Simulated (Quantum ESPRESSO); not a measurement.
# PbSe (Clausthalite): functionals and potentials for phonons, part 3 of 6

How much do the vibrations of PbSe (Clausthalite) move from one level of theory to another?

Quantum ESPRESSO 7.5; DFT LDA, scalar-relativistic, plane waves, PseudoDojo norm-conserving pseudopotentials.

So far. Step 6 (Modes with the sum rule): The rule moves no optical mode by more than 0.1 cm⁻¹. Step 10 (Zone-centre response, PBE, PseudoDojo NC): The acoustic modes at Γ come out as far as 2.5 cm⁻¹ from zero, where they should vanish, a small numerical error; the Born charges miss their sum rule by 0.0039 e, which is good.

### Step 11. Modes with the sum rule, PBE, PseudoDojo NC

Level of this step: DFT PBE, scalar-relativistic, plane waves, PseudoDojo norm-conserving pseudopotentials (Quantum ESPRESSO).

Contents of dynmat.in:

```
&INPUT
  fildyn = 'g.dyn'
  asr    = 'simple'
  fileig = 'dynmat.eig'
  lperm  = .true.
/
```

Command:

```
$ dynmat.x -in dynmat.in > dynmat.out
```

What it wrote:

```text
[banners, grids, parts of the stress and lines that vanish by symmetry left out]
[banner, memory and clock lines left out]
Program DYNMAT v.7.5

     Reading Dynamical Matrix from file g.dyn
     ...Force constants read
     ...epsilon and Z* read
     A direction for q was not specified:TO-LO splitting will be absent

     Polarizability (A^3 units)
     multiply by 0.133988 for Clausius-Mossotti correction
        92.715570    0.000000   -0.000000
        -0.000000   92.715570    0.000000
[...]
IR activities are in (D/A)^2/amu units

# mode   [cm-1]    [THz]      IR
    1     -0.00   -0.0000    0.0000
    2     -0.00   -0.0000    0.0000
    3     -0.00   -0.0000    0.0000
    4     34.41    1.0315    9.0250
    5     34.41    1.0315    9.0250
    6     34.41    1.0315    9.0250

Electronic dielectric permittivity tensor (relative, adimensional)
[...]
... with zone-center polar mode contributions
[...]
0.000000  290.997096    0.000000
         0.000000    0.000000  290.997096
```

Wall time 0.47 s (1 thread of Arm Neoverse V2, shared host).

This step gave:

* highest optical zone-centre mode (no LO-TO term): 34.41 cm⁻¹
* lowest optical zone-centre mode: 34.41 cm⁻¹
* mean static dielectric constant: 291.0

Unit eigenvectors of the mass-weighted matrix after the sum rule; no LO-TO term. The modes at Γ (shares of kinetic energy by element, %):

| mode | frequency (cm⁻¹) | symmetry | Pb % | Se % |
| --- | --- | --- | --- | --- |
| 1 | 0.0 | acoustic | 72 | 28 |
| 2 | 0.0 | acoustic | 72 | 28 |
| 3 | 0.0 | acoustic | 72 | 28 |
| 4 | 34.4 | T1u | 28 | 72 |
| 5 | 34.4 | T1u | 28 | 72 |
| 6 | 34.4 | T1u | 28 | 72 |

With PBE and PseudoDojo NC the highest optical mode lies at 34 cm⁻¹, -26.1 % from the first level, in a cell 9.0 % larger.

### Step 12. Check by a frozen phonon, PBE, PseudoDojo NC

The atoms are moved along one mode, by 0.015 Å at most in any Cartesian component, and the restoring forces give its frequency without the response code: a check of the response kernel of this functional.

Contents of frozen.in:

```
&CONTROL
  calculation = 'scf'
  prefix      = 'x'
  outdir      = './tmp'
  pseudo_dir  = './pseudo'
  tprnfor     = .true.
/
&SYSTEM
  ibrav       = 0
  nat         = 2
  ntyp        = 2
  ecutwfc     = 86.0
  occupations = 'fixed'
  nbnd        = 17
/
&ELECTRONS
  conv_thr         = 1.0d-11
  mixing_beta      = 0.7
  electron_maxstep = 100
/
ATOMIC_SPECIES
 Pb    207.2000  Pb.upf
 Se     78.9710  Se.upf
CELL_PARAMETERS angstrom
    -3.108739393    0.000000000    3.108739393
     0.000000000    3.108739393    3.108739393
    -3.108739393    3.108739393    0.000000000
ATOMIC_POSITIONS crystal
 Pb     0.000919485  -0.000919485  -0.000919485
 Se     0.497587447   0.502412553   0.502412553
K_POINTS automatic
 12 12 12 0 0 0
```

Command:

```
$ OMP_NUM_THREADS=1 mpirun -n 4 pw.x -nk 4 -in frozen.in > frozen.out
```

What it wrote:

```text
[banner, memory and clock lines left out]
Program PWSCF v.7.5

     Message from routine setup:
     using ibrav=0 with symmetry is DISCOURAGED, use correct ibrav instead

     G-vector sticks info

     bravais-lattice index     =            0
     lattice parameter (alat)  =       8.3080  a.u.
     unit-cell volume          =     405.4894 (a.u.)^3
     number of atoms/cell      =            2
     number of atomic types    =            2
     number of electrons       =        30.00
     number of Kohn-Sham states=           17
     kinetic-energy cutoff     =      86.0000  Ry
     charge density cutoff     =     344.0000  Ry
     scf convergence threshold =      1.0E-11
     mixing beta               =       0.7000
     number of iterations used =            8  plain     mixing
     Exchange-correlation= PBE
                           (   1   4   3   4   0   0   0)

     celldm(1)=   8.308032  celldm(2)=   0.000000  celldm(3)=   0.000000
     celldm(4)=   0.000000  celldm(5)=   0.000000  celldm(6)=   0.000000

     crystal axes: (cart. coord. in units of alat)
               a(1) = (  -0.707107   0.000000   0.707107 )
               a(2) = (   0.000000   0.707107   0.707107 )
               a(3) = (  -0.707107   0.707107   0.000000 )

     reciprocal axes: (cart. coord. in units 2 pi/alat)
               b(1) = ( -0.707107 -0.707107  0.707107 )
               b(2) = (  0.707107  0.707107  0.707107 )
               b(3) = ( -0.707107  0.707107 -0.707107 )

     PseudoPot. # 1 for Pb read from file:
     ./pseudo/Pb.upf
     Pseudo is Norm-conserving + core correction, Zval = 14.0
     Using radial grid of 1678 points,  6 beta functions with:
                l(1) =   0
                l(2) =   0
                l(3) =   1
                l(4) =   1
                l(5) =   2
                l(6) =   2

     PseudoPot. # 2 for Se read from file:
     ./pseudo/Se.upf
     Pseudo is Norm-conserving + core correction, Zval = 16.0
     Using radial grid of 1214 points,  6 beta functions with:
                l(1) =   0
                l(2) =   0
                l(3) =   1
                l(4) =   1
                l(5) =   2
                l(6) =   2

     atomic species   valence    mass     pseudopotential
     Pb               14.00   207.20000     Pb( 1.00)
     Se               16.00    78.97100     Se( 1.00)

      8 Sym. Ops. (no inversion) found

   Cartesian axes

     site n.     atom                  positions (alat units)
         1        Pb     tau(   1) = (   0.0000000  -0.0013003   0.0000000  )
         2        Se     tau(   2) = (  -0.7071068   0.7105186   0.7071068  )

     number of k points=   163

     Number of k-points >= 100: set verbosity='high' to print them.

     Dense  grid:    43655 G-vectors     FFT dimensions: (  50,  50,  50)

     Initial potential from superposition of free atoms

     starting charge      29.9978, renormalised to      30.0000
     Starting wfcs are   18 randomized atomic wfcs

     per-process dynamical memory:    92.4 Mb

     Self-consistent Calculation

     iteration #  1     ecut=    86.00 Ry     beta= 0.70
     Davidson diagonalization with overlap
     ethr =  1.00E-02,  avg # of iterations =  2.1

     Threshold (ethr) on eigenvalues was too large:
     Diagonalizing with lowered threshold

     Davidson diagonalization with overlap
     ethr =  3.01E-04,  avg # of iterations =  3.2

     total energy              =    -383.28596909 Ry
     estimated scf accuracy    <       0.08510123 Ry

     iteration #  2     ecut=    86.00 Ry     beta= 0.70
     Davidson diagonalization with overlap
     ethr =  2.84E-04,  avg # of iterations =  3.2

     total energy              =    -383.30852631 Ry
     estimated scf accuracy    <       0.05716299 Ry

     iteration #  3     ecut=    86.00 Ry     beta= 0.70
     Davidson diagonalization with overlap
     ethr =  1.91E-04,  avg # of iterations =  2.4

     total energy              =    -383.32060842 Ry
     estimated scf accuracy    <       0.00030148 Ry

     iteration #  4     ecut=    86.00 Ry     beta= 0.70
     Davidson diagonalization with overlap
     ethr =  1.00E-06,  avg # of iterations =  5.4

     total energy              =    -383.32073701 Ry
     estimated scf accuracy    <       0.00013190 Ry

     iteration #  5     ecut=    86.00 Ry     beta= 0.70
     Davidson diagonalization with overlap
     ethr =  4.40E-07,  avg # of iterations =  1.9

     total energy              =    -383.32073258 Ry
     estimated scf accuracy    <       0.00002217 Ry

     iteration #  6     ecut=    86.00 Ry     beta= 0.70
     Davidson diagonalization with overlap
     ethr =  7.39E-08,  avg # of iterations =  3.5

     total energy              =    -383.32074242 Ry
     estimated scf accuracy    <       0.00000714 Ry

     iteration #  7     ecut=    86.00 Ry     beta= 0.70
     Davidson diagonalization with overlap
     ethr =  2.38E-08,  avg # of iterations =  2.0

     total energy              =    -383.32074249 Ry
     estimated scf accuracy    <       0.00000105 Ry

     iteration #  8     ecut=    86.00 Ry     beta= 0.70
     Davidson diagonalization with overlap
     ethr =  3.50E-09,  avg # of iterations =  3.2

     total energy              =    -383.32074276 Ry
     estimated scf accuracy    <          1.8E-09 Ry

     iteration #  9     ecut=    86.00 Ry     beta= 0.70
     Davidson diagonalization with overlap
     ethr =  6.16E-12,  avg # of iterations =  5.4

     total energy              =    -383.32074276 Ry
     estimated scf accuracy    <          4.5E-09 Ry

     iteration # 10     ecut=    86.00 Ry     beta= 0.70
     Davidson diagonalization with overlap
     ethr =  6.16E-12,  avg # of iterations =  2.0

     total energy              =    -383.32074276 Ry
     estimated scf accuracy    <          1.1E-09 Ry

     iteration # 11     ecut=    86.00 Ry     beta= 0.70
     Davidson diagonalization with overlap
     ethr =  3.66E-12,  avg # of iterations =  2.9

     End of self-consistent calculation

     Number of k-points >= 100: set verbosity='high' to print the bands.

     highest occupied, lowest unoccupied level (ev):     8.6898    9.1345

!    total energy              =    -383.32074276 Ry
     estimated scf accuracy    <          2.3E-12 Ry

     The total energy is the sum of the following terms:
     one-electron contribution =    -179.11744297 Ry
     hartree contribution      =     102.10858718 Ry
     xc contribution           =     -88.38321709 Ry
     ewald contribution        =    -217.92866988 Ry

     convergence has been achieved in  11 iterations

     Forces acting on atoms (cartesian axes, Ry/au):

     atom    1 type  1   force =    -0.00000000    0.00020857   -0.00000000
     atom    2 type  2   force =     0.00000000   -0.00020857    0.00000000

     Total force =     0.000295     Total SCF correction =     0.000004

     XML data file, charge density, pseudopotentials, collected wavefunctions
```

Wall time 68 s (4 MPI ranks); 4.5 min of CPU time.

Numbers from this step:

```
gap on the k-mesh              : 0.4447 eV
frequency from the forces      : 35.1 cm⁻¹
frequency from linear response : 34.4 cm⁻¹
```

The forces give 35.1 cm⁻¹ against 34.4 cm⁻¹ from linear response after the sum rule.

### Step 13. Relaxing the cell and atoms, PBE+D3(BJ), GBRV ultrasoft

The potential files change with the level, under the same file names as before.

This step: DFT PBE+D3(BJ), scalar-relativistic, plane waves, GBRV ultrasoft pseudopotentials (Quantum ESPRESSO 7.5).

Contents of relax.in:

```
&CONTROL
  calculation   = 'vc-relax'
  prefix        = 'x'
  outdir        = './tmp'
  pseudo_dir    = './pseudo'
  tprnfor       = .true.
  tstress       = .true.
  forc_conv_thr = 2.0d-05
  etot_conv_thr = 1.0d-07
  nstep         = 40
/
&SYSTEM
  ibrav           = 0
  nat             = 2
  ntyp            = 2
  ecutwfc         = 48
  ecutrho         = 288.0
  occupations     = 'smearing'
  smearing        = 'gaussian'
  degauss         = 0.002
  vdw_corr        = 'grimme-d3'
  dftd3_version   = 4
  dftd3_threebody = .false.
/
&ELECTRONS
  conv_thr         = 1.0d-11
  mixing_beta      = 0.7
  electron_maxstep = 100
/
&IONS
/
&CELL
  press_conv_thr = 0.2
/
ATOMIC_SPECIES
 Pb    207.2000  Pb.upf
 Se     78.9710  Se.upf
CELL_PARAMETERS angstrom
    -3.020580898    0.000000000    3.020580898
     0.000000000    3.020580898    3.020580898
    -3.020580898    3.020580898    0.000000000
ATOMIC_POSITIONS crystal
 Pb     0.000000000   0.000000000   0.000000000
 Se     0.500000000   0.500000000   0.500000000
K_POINTS automatic
 10 10 10 0 0 0
```

Command:

```
$ OMP_NUM_THREADS=1 mpirun -n 4 pw.x -nk 4 -in relax.in > relax.out
```

What it wrote:

```text
[banners, grids, parts of the stress and lines that vanish by symmetry left out]
[banner, memory and clock lines left out]
Program PWSCF v.7.5

[...]
kinetic-energy cutoff     =      48.0000  Ry
     charge density cutoff     =     288.0000  Ry
     scf convergence threshold =      1.0E-11
[...]
energy convergence thresh.=      1.0E-07
     force convergence thresh. =      2.0E-05
     press convergence thresh. =      2.0E-01
     Exchange-correlation= SLA  PW   PBE  PBE
                           (   1   4   3   4   0   0   0)
[...]
48 Sym. Ops., with inversion, found
[...]
number of k points=    47  Gaussian smearing, width (Ry)=  0.0020
[...]
End of self-consistent calculation
[...]
the Fermi energy is     8.9334 ev
!    total energy              =    -207.89436907 Ry
[...]
press convergence thresh. =      2.0E-01
     Exchange-correlation= SLA  PW   PBE  PBE
                           (   1   4   3   4   0   0   0)
[...]
48 Sym. Ops., with inversion, found
[...]
number of k points=    47  Gaussian smearing, width (Ry)=  0.0020
[...]
c_bands:  1 eigenvalues not converged
     c_bands:  1 eigenvalues not converged
     c_bands:  1 eigenvalues not converged
[...]
End of self-consistent calculation
[...]
the Fermi energy is     8.2549 ev
!    total energy              =    -207.89572962 Ry
[...]
convergence has been achieved in  14 iterations
[...]
atom    1 type  1   force =     0.00000000    0.00000000    0.00000000
     atom    2 type  2   force =     0.00000000    0.00000000    0.00000000
     Total force =     0.000000     Total SCF correction =     0.000000
[...]
total   stress  (Ry/bohr**3)                   (kbar)     P=        0.07
[...]
XML data file, charge density, pseudopotentials, collected wavefunctions
```

Elapsed: 46 s, on 4 MPI ranks.

Relaxation path:

| step | energy less that of the first step (eV) | largest force (eV/Å) | pressure (GPa) | volume (Å³) |
| --- | --- | --- | --- | --- |
| 1 | 0.0000 | 0.0000 | 2.45 | 55.12 |
| 2 | -0.0089 | 0.0000 | 1.69 | 55.81 |
| 3 | -0.0151 | 0.0000 | 0.91 | 56.58 |
| 4 | -0.0178 | 0.0000 | 0.04 | 57.49 |
| 5 | -0.0178 | 0.0000 | 0.00 | 57.54 |
| 6 | -0.0178 | 0.0000 | 0.00 | 57.54 |
| 7 | -0.0185 | 0.0000 | 0.01 | 57.54 |

| conventional cell, symmetrised | before | after | change |
| --- | --- | --- | --- |
| a (Å) | 6.041 | 6.128 | +1.4 % |
| b (Å) | 6.041 | 6.128 | +1.4 % |
| c (Å) | 6.041 | 6.128 | +1.4 % |
| volume (Å³/atom) | 27.56 | 28.77 | +4.4 % |

The relaxed structure:

```xyz
2
Lattice="-3.0641 0.0000 3.0641 0.0000 3.0641 3.0641 -3.0641 3.0641 0.0000" Properties=species:S:1:pos:R:3 pbc="T T T"
Pb    0.0000    0.0000    0.0000
Se   -3.0641    3.0641    3.0641
```

This step gave:

```
volume per atom   : 28.77 Å³
pressure          : 0.007000 GPa
gap on the k-mesh : 0.3049 eV
```

The volume changes by +4.4 % from the cell with which this run began.

### Step 14. Ground state, PBE+D3(BJ), GBRV ultrasoft

Contents of scf.in:

```
&CONTROL
  calculation = 'scf'
  prefix      = 'x'
  outdir      = './tmp'
  pseudo_dir  = './pseudo'
  tprnfor     = .true.
  tstress     = .true.
/
&SYSTEM
  ibrav           = 0
  nat             = 2
  ntyp            = 2
  ecutwfc         = 40.0
  ecutrho         = 240.0
  occupations     = 'smearing'
  smearing        = 'gaussian'
  degauss         = 0.002
  vdw_corr        = 'grimme-d3'
  dftd3_version   = 4
  dftd3_threebody = .false.
/
&ELECTRONS
  conv_thr         = 1.0d-12
  mixing_beta      = 0.7
  electron_maxstep = 100
/
ATOMIC_SPECIES
 Pb    207.2000  Pb.upf
 Se     78.9710  Se.upf
CELL_PARAMETERS angstrom
    -3.064113387    0.000000000    3.064113387
     0.000000000    3.064113387    3.064113387
    -3.064113387    3.064113387    0.000000000
ATOMIC_POSITIONS crystal
 Pb     0.000000000   0.000000000   0.000000000
 Se     0.500000000   0.500000000   0.500000000
K_POINTS automatic
 12 12 12 0 0 0
```

Command:

```
$ OMP_NUM_THREADS=1 mpirun -n 4 pw.x -nk 4 -in scf.in > scf.out
```

What it wrote:

```text
[banners, grids, parts of the stress and lines that vanish by symmetry left out]
[banner, memory and clock lines left out]
Program PWSCF v.7.5

[...]
kinetic-energy cutoff     =      40.0000  Ry
     charge density cutoff     =     240.0000  Ry
     scf convergence threshold =      1.0E-12
[...]
Exchange-correlation= SLA  PW   PBE  PBE
                           (   1   4   3   4   0   0   0)
[...]
48 Sym. Ops., with inversion, found
[...]
number of k points=    72  Gaussian smearing, width (Ry)=  0.0020
[...]
c_bands:  1 eigenvalues not converged
[...]
End of self-consistent calculation
[...]
the Fermi energy is     8.2507 ev
!    total energy              =    -207.89540220 Ry
[...]
convergence has been achieved in  11 iterations
[...]
atom    1 type  1   force =     0.00000000    0.00000000    0.00000000
     atom    2 type  2   force =     0.00000000    0.00000000    0.00000000
     Total force =     0.000000     Total SCF correction =     0.000000
[...]
total   stress  (Ry/bohr**3)                   (kbar)     P=        0.28
[...]
XML data file, charge density, pseudopotentials, collected wavefunctions
```

The job ended after 11 s (4 MPI ranks; 43 s of CPU time).

Read from the output:

```
pressure          : 0.02800 GPa
gap on the k-mesh : 0.3048 eV
```

### Step 15. Self-consistent run for the response, PBE+D3(BJ), GBRV ultrasoft

scf.in, as its differences from that of step 14:

```diff
@@ -14,5 +14,4 @@
   ecutrho         = 240.0
-  occupations     = 'smearing'
-  smearing        = 'gaussian'
-  degauss         = 0.002
+  occupations     = 'fixed'
+  nbnd            = 12
   vdw_corr        = 'grimme-d3'
```

What it wrote:

```text
[banners, grids, parts of the stress and lines that vanish by symmetry left out]
[banner, memory and clock lines left out]
Program PWSCF v.7.5

[...]
kinetic-energy cutoff     =      40.0000  Ry
     charge density cutoff     =     240.0000  Ry
     scf convergence threshold =      1.0E-12
[...]
Exchange-correlation= SLA  PW   PBE  PBE
                           (   1   4   3   4   0   0   0)
[...]
48 Sym. Ops., with inversion, found
[...]
number of k points=    72
[...]
End of self-consistent calculation
[...]
highest occupied, lowest unoccupied level (ev):     8.1370    8.4418
!    total energy              =    -207.89540220 Ry
[...]
convergence has been achieved in  12 iterations
[...]
atom    1 type  1   force =    -0.00000000   -0.00000000    0.00000000
     atom    2 type  2   force =    -0.00000000   -0.00000000    0.00000000
     Total force =     0.000000     Total SCF correction =     0.000000
[...]
total   stress  (Ry/bohr**3)                   (kbar)     P=        0.28
[...]
XML data file, charge density, pseudopotentials, collected wavefunctions
```

The job ended after 11 s (4 MPI ranks).

(Continued in part 4 of 6.)

[Host names and launcher messages were left out of these logs when they were recorded.]

[Logs are printed without paths, hosts, clocks, repeated set-up lines and the standing remarks that a program may print on its own settings, such as how far it seeks lower states.]

[Hosts, paths, dates, database ids (printed as entryN), source tags and the programs' standing remarks are cut or masked in the printed files.]
